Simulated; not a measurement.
# ZnO (P6_3mc): O_i (6-fold void), q = 0, part 2 of 2

One charge state (0) of a self-interstitial in ZnO (P6_3mc), run in a cell of 72 host atoms with 1 O put in.

Plane-wave PAW DFT, r2SCAN; relaxation and single points of a defect supercell.

So far: Set-up; Relaxing the atoms, r2SCAN.

**2. Relaxing the atoms, r2SCAN (continued)**

Level of this step: plane-wave PAW DFT, r2SCAN; relaxation of all atoms of a defect supercell; PAW set soft_1.

The steps of the relaxation:

| step | energy less that of the first step (eV) | largest force component (eV/Å) |
| --- | --- | --- |
| 1 | 0.0000 | 4.1645 |
| 2 | -2.1733 | 1.9690 |
| 3 | -3.2438 | 0.5065 |
| 4 | -3.5400 | 1.2150 |
| 5 | -3.7308 | 1.4873 |
| 6 | -3.9957 | 1.5013 |
| 7 | -4.3552 | 1.6843 |
| 8 | -4.6764 | 0.6468 |
| 9 | -4.8290 | 0.2216 |
| 10 | -4.8831 | 0.2336 |
| 11 | -4.9277 | 0.2089 |
| 12 | -4.9591 | 0.2848 |
| 13 | -4.9746 | 0.0245 |
| 14 | -4.9747 | 0.0238 |
| 15 | -4.9752 | 0.0088 |

The atoms that moved most (Å, from the sites as typed, ahead of the random displacement, the mean shift of all atoms taken out):

| atom | dx | dy | dz | length |
| --- | --- | --- | --- | --- |
| O73 | 1.096 | 0.339 | 0.528 | 1.263 |
| O67 | 0.357 | -0.220 | 0.595 | 0.728 |
| Zn65 | -0.030 | 0.005 | -0.324 | 0.325 |
| Zn70 | -0.260 | 0.136 | 0.037 | 0.295 |
| Zn62 | -0.012 | -0.240 | 0.111 | 0.265 |
| Zn22 | 0.190 | 0.109 | 0.111 | 0.245 |
| O68 | -0.080 | 0.033 | -0.138 | 0.163 |
| O64 | -0.012 | -0.090 | 0.103 | 0.137 |

The largest force component ends at 0.0088 eV/Å, within the tolerance of 0.02 eV/Å. The energy fell by 4.98 eV, counted from the randomly displaced start.

Neighbours of O73 at the end:

| atom | distance (Å) |
| --- | --- |
| O67 | 1.464 |
| Zn65 | 1.926 |
| Zn70 | 1.928 |
| O68 | 2.657 |
| Zn62 | 2.726 |
| Zn22 | 2.727 |
| O43 | 2.875 |
| O51 | 2.876 |

Among the atoms that came to bonding distance: O67–O73 1.46 Å (from 1.90).

**3. Single point on the relaxed structure**

Defect states can disperse in a cell of this size, so the energy is taken again at a 2×2×2 shifted mesh, on the relaxed structure. This run also reports how far each state near the gap is spread.

The sampling is now a 2×2×2 shifted mesh.

Contents of q0.point/input.yaml:

```yaml
crystal:
  checkpoint: "../q0.relax.run"
  host: checkpoint
basis:
  ecutwfc: 500
  xc_grid: 2
hamiltonian:
  xc: r2scan
  pseudopotentials: { kind: paw, paw: { folder: soft_1 } }
kpoints:
  mp_grid: { grid: [2, 2, 2], shift: [0.5, 0.5, 0.5] }
scf:
  occupations: { method: fermi_dirac, width: 0.01 }
  max_iter: 80
output:
  forces: true
  eigenvalues: true
  charged_corrections:
    epsilon: [5.3, 5.3, 5.34]
    static_epsilon: [10.07, 10.07, 10.93]
    defect_position: [0.719085, 0.771503, 0.345078]
  eigenstates: { localisation: true }
  populations: true
  band_densities: [{ bands: [v1, v1] }, { bands: [c1, c1] }]
  write_density: true
  write_potential: true
  volumetric_format: npy
checkpoint:
  read: "../q0.relax.run"
  write: "../q0.point.run"
  compress: false
  write_wavefunctions: false
  write_every: 100000
```

The run is started by

```console
> dft run input.yaml --threads 4 --pin off --max-ram 15073MiB --backend cpu --events-out ev --progress --plain --runs-dir out
```

Numbers of over 12 decimals in the logs are rounded to 6 here.

What it wrote:

```text
[...]
crystal.checkpoint: the structure is that of <dir>, a `relax` run, at its step 15: its result, under r2scan at a charge of 0 e; 73 atoms read, 0 with a starting moment; crystal.structure_sha256 for this input is
[...]
Crystal: 73 atoms, lattice volume = 850.248 Å³
Basis set: ecut = 500 eV, 21561 PW (Γ), exchange–correlation on 144×144×160 points (8 copies of the dense FFT grid, shifted against one another)
Bands: 400, of which v1, the nominal top of the filled ones, is band 327 counted from 1 (326 counted from 0)
Symmetry: 1 space group operations
[...]
k-points: 4 of 8 (time reversal used)
[...]
Stability of the state it starts from, as read at its close in the unpolarized treatment: not read negative (Ritz values of 1 − χ₀K, real part plus size of imaginary part, from 1.0 to 1.1, by its mixing steps under no symmetry)
[...]
SCF iter   7: F=-140781.683286 eV  HF=-140781.683286 eV  |F-HF|=3.80e-8  |Δ(HF+E_count)|=   6.49e-9  Δρ=3.04e-6  dr2=6.01e-8  dr2_τ=4.82e-9  ethr=1.53e-11  ⟨swp⟩=9.0  Hψ=11850  notcnv=0
SCF 1 converged in 7 iterations: F = -140781.683286 eV  dr2 = 6.01e-8
[...]
SCF converged after 7 iterations
Free energy (F): -140781.683286 eV
[...]
Internal energy: -140781.683286 eV  (E = F + TS)
E sigma→0 (E₀):  -140781.683286 eV
Fermi energy:    8.099696 eV
[...]
--- Forces (eV/Å), atoms counted from 1 ---
  atom   1  Zn    -0.00933555     0.00606033     0.00946433
  atom   2  Zn     0.00940403    -0.00569880     0.00940323
  [... 30 atoms left out ...]
  atom  33  Zn    -0.00973134     0.00610808     0.01057617
  [... 1 atom left out ...]
  atom  35  O      0.00038502     0.00663592    -0.01084757
  [... 2 atoms left out ...]
  atom  38  Zn     0.00801413    -0.00476736     0.00355790
  [... 2 atoms left out ...]
  atom  41  Zn    -0.00673309     0.00618105     0.00832401
  [... 1 atom left out ...]
  atom  43  O     -0.00266379     0.00604904    -0.00559941
  [... 21 atoms left out ...]
  atom  65  Zn    -0.00845823     0.00260346    -0.00159128
  [... 1 atom left out ...]
  atom  67  O     -0.00780956     0.00624256    -0.00861596
  atom  68  O     -0.00591323     0.00283692    -0.01696404
  [... 1 atom left out ...]
  atom  70  Zn     0.00452071    -0.00268994     0.00290673
  [... 2 atoms left out ...]
  atom  73  O      0.01644389    -0.00867027     0.02816898
  max |Σ_I F_I| component: 2.59e-2 eV/Å
--- Band table (eV) ---
[...]
[... further k-points left out ...]
--- Löwdin populations: 73 sites ---
  site symbol       q [e]
     0     Zn     10.5144
     1     Zn     10.5163
  [... 30 atoms left out ...]
    32     Zn     10.5144
  [... 1 atom left out ...]
    34      O      7.3085
  [... 2 atoms left out ...]
    37     Zn     10.5123
  [... 2 atoms left out ...]
    40     Zn     10.5137
  [... 1 atom left out ...]
    42      O      7.3151
  [... 21 atoms left out ...]
    64     Zn     10.5057
  [... 1 atom left out ...]
    66      O      6.7290
    67      O      7.3136
  [... 1 atom left out ...]
    69     Zn     10.5015
  [... 2 atoms left out ...]
    72      O      6.7227
  spilling = 0.009121 (of n_electrons = 654.000000)
--- Band densities, each state counted as filled ---
  window                                       electrons  max residual (eV)  cut levels
  bands: [v1, v1]                               2.000000             3.3e-9           0
  bands: [c1, c1]                               2.000000             1.4e-4           0
```

Elapsed: 3.6 min, on 4 threads of Arm Neoverse V2, shared host; peak memory 7.4 GiB.

Under r2SCAN at a 2×2×2 shifted mesh the largest force component on this structure is 0.03 eV/Å.

States next to the filling edge at the first k-point, on the run's own zero (eigenstates.tsv). The participation number counts the atoms that a state is spread over, of 73; bands count from 0.

| spin | band | energy (eV) | occupation | participation | largest share on | share |
| --- | --- | --- | --- | --- | --- | --- |
| both | 321 | 6.580 | 2.00 | 55.4 | O63 | 0.04 |
| both | 322 | 6.605 | 2.00 | 58.4 | O47 | 0.03 |
| both | 323 | 6.719 | 2.00 | 61.1 | O11 | 0.02 |
| both | 324 | 6.790 | 2.00 | 60.6 | O7 | 0.03 |
| both | 325 | 7.075 | 2.00 | 5.3 | O73 | 0.30 |
| both | 326 | 7.120 | 2.00 | 5.8 | O73 | 0.31 |
| both | 327 | 9.671 | 0.00 | 71.2 | O27 | 0.02 |
| both | 328 | 10.473 | 0.00 | 62.9 | O16 | 0.03 |
| both | 329 | 10.565 | 0.00 | 61.2 | O71 | 0.03 |
| both | 330 | 10.838 | 0.00 | 68.1 | Zn26 | 0.02 |
| both | 331 | 11.365 | 0.00 | 63.1 | O73 | 0.04 |

Under r2SCAN at the first k-point of a 2×2×2 shifted mesh, the highest filled state is spread over 6 of 73 atoms, and the lowest empty one, 2.55 eV above it, is spread over 71 of 73 atoms.

Löwdin populations of the atoms near the centre, and their excess over far atoms of the same element, which can also hold differences between inequivalent host sites (the log counts sites from 0):

| atom | distance from the centre (Å) | electrons | excess |
| --- | --- | --- | --- |
| O73 | 1.27 | 6.723 | -0.594 |
| Zn41 | 1.91 | 10.514 | -0.003 |
| O43 | 1.98 | 7.315 | -0.002 |
| Zn70 | 2.02 | 10.502 | -0.015 |
| O68 | 2.03 | 7.314 | -0.003 |
| Zn65 | 2.06 | 10.506 | -0.011 |
| O67 | 2.54 | 6.729 | -0.588 |
| Zn33 | 2.91 | 10.514 | -0.002 |

Smooth density of the highest filled band in the ac plane at fractional y = 0.772, through the centre, with atoms of Zn and O within 0.45 Å of it.

Ten steps, logarithmic in the rise over the least value, from '0' (0.00 × 1e-1 Å⁻³) to '9' (8.73 × 1e-1 Å⁻³), each cell a mean:
```
000000100000000000000000000
000001100000000000000000000
000000000000000000000000000
000000000000000000000000000
000000000000000000000000000
000001200000000000000001200
000000100000000000000001200
000000000000000000000000000
000000000000000000000000000
000000000000000000000001111
200000000000000000000013454
410000000000000000000014797
410023221000122320002322587
200035442000134431024784023
000011111000010110025897300
000000000000000000013565210
000000000000000000001221100
000000000000000000000013300
000000000000000000000025620
000000000000000000000003410
000000000000000000000000100
000000000000000000000000000
000000000000000000000000000
000000000000000000000000000
```
Columns run along a (9.7 Å), rows up along c (10.4 Å). Atoms in or near the plane, at fractional coordinates: Zn at (0.22, 0.25), O at (0.22, 0.44), Zn at (0.22, 0.75), O at (0.22, 0.94), Zn at (0.56, 0.25), O at (0.54, 0.44), Zn at (0.55, 0.75), O at (0.55, 0.94), Zn at (0.89, 0.22), O at (0.91, 0.50), Zn at (0.89, 0.74), O at (0.89, 0.93), O at (0.85, 0.40).

Smooth density of the lowest empty band in the ac plane at fractional y = 0.772, through the centre, with atoms of Zn and O within 0.45 Å of it.

Ten steps, logarithmic in the rise over the least value, from '0' (0.02 × 1e-2 Å⁻³) to '9' (3.09 × 1e-2 Å⁻³), each cell a mean:
```
444258973344258862344258862
343259973243279972343269973
343236642343247742343247752
344332223444332223444332223
444443334444543344444443344
333435644434445634434445534
322333433322334533223435633
212344443212344443212343333
222344543322345543222333322
123444444444444444433321001
124433234454432334443211453
123323422444224423443213686
012148972232169841221112564
122148973132279951110354221
222226641232146621100565311
333332223333332223210243112
334443344444443334321100023
333435634333445634322332223
222334433222334533222336633
211244443212344443212333443
322344443222344443222344454
433334444444444433333444444
454432234455433233444433334
455323422455323323454322323
```
Columns run along a (9.7 Å), rows up along c (10.4 Å). Atoms in or near the plane, at fractional coordinates: Zn at (0.22, 0.25), O at (0.22, 0.44), Zn at (0.22, 0.75), O at (0.22, 0.94), Zn at (0.56, 0.25), O at (0.54, 0.44), Zn at (0.55, 0.75), O at (0.55, 0.94), Zn at (0.89, 0.22), O at (0.91, 0.50), Zn at (0.89, 0.74), O at (0.89, 0.93), O at (0.85, 0.40).

Valence density in the ac plane at fractional y = 0.772, through the centre, with atoms of Zn and O within 0.45 Å of it. It is the smooth field of the valence electrons, not physical close to the nuclei.

Ten steps, logarithmic in the rise over the least value, from '0' (0 e/Å³) to '9' (29 e/Å³), each cell a mean:
```
111135642111135642111135542
100146652100246642100146652
000124431000134431000134531
000012210000012210000012210
000025531000124531000013321
000148972100158962000148962
111137852111147852111148962
111112321111113321111124431
000000000000000000000001100
000000000000000000000000110
100000000000000000000002443
210112321111123211000014665
210135642111246531001124564
100146652100256641001354332
000124431000134421002465310
000012210000012210001243200
000024531000024531000122210
000148962000148962000136641
111147852111147852111159962
111113321111112321111136641
010000000000000000000012210
000000000000000000000000000
000000000000000000000000000
111112321111112211111112211
```
Columns run along a (9.7 Å), rows up along c (10.4 Å). Atoms in or near the plane, at fractional coordinates: Zn at (0.22, 0.25), O at (0.22, 0.44), Zn at (0.22, 0.75), O at (0.22, 0.94), Zn at (0.56, 0.25), O at (0.54, 0.44), Zn at (0.55, 0.75), O at (0.55, 0.94), Zn at (0.89, 0.22), O at (0.91, 0.50), Zn at (0.89, 0.74), O at (0.89, 0.93), O at (0.85, 0.40).

**4. Summary of results**

```json
{"charge": "0", "total moment": "none, the run has no spin polarisation", "energy gained in the first finished relaxation of this state as set up": "4.98 eV, from the start as set up", "largest displacement from the places given at the start": "1.26 Å", "neighbours of O73": "O 1.46, Zn 1.93, Zn 1.93, O 2.66, Zn 2.73, Zn 2.73 Å", "highest filled state at the first k-point": "spread over 6 of 73 atoms", "lowest empty state at the first k-point": "2.55 eV above it, spread over 71 of 73 atoms"}
```

At charge 0 the cell relaxes by 4.98 eV from its start (a figure that depends in part on that start) in its first finished relaxation; after the last one (r2SCAN) atoms stand up to 1.26 Å from the places given at the start; at the first k-point the highest filled state is spread over 6 of 73 atoms and the lowest empty one lies 2.55 eV above it. place-levels (r2SCAN) holds charge 0 at 0 μB (lowest) and 2 μB (1.24 eV over the lowest), and puts (+1/0) at -0.01 eV (with band filling) and (0/−1) at 1.86 eV (no change of the lowest state) above the valence top, with a gap of 1.23 eV. The energy fell by 4.975 eV from the randomly displaced start; against the sites as typed, O73 ends farthest off, by 1.26 Å, once the mean shift is taken out. O73 ends 1.27 Å from where it was put, so the defect's name tells the start alone. What this leaves open: r2SCAN makes the gap too small and tends to spread out bound carriers.

[Logs are printed without paths, hosts, clocks, repeated set-up lines and the standing remarks that a program may print on its own settings, such as how far it seeks lower states.]

[Hosts, paths, dates, database ids (printed as entryN), source tags and the programs' standing remarks are cut or masked in the printed files.]

[A defect's name tells the site on which it was built; relaxed atoms can leave that site.]

[For some hosts the program warned that the k-mesh of the response run may be too coarse for force constants and the static dielectric constant; such warnings are not shown here.]
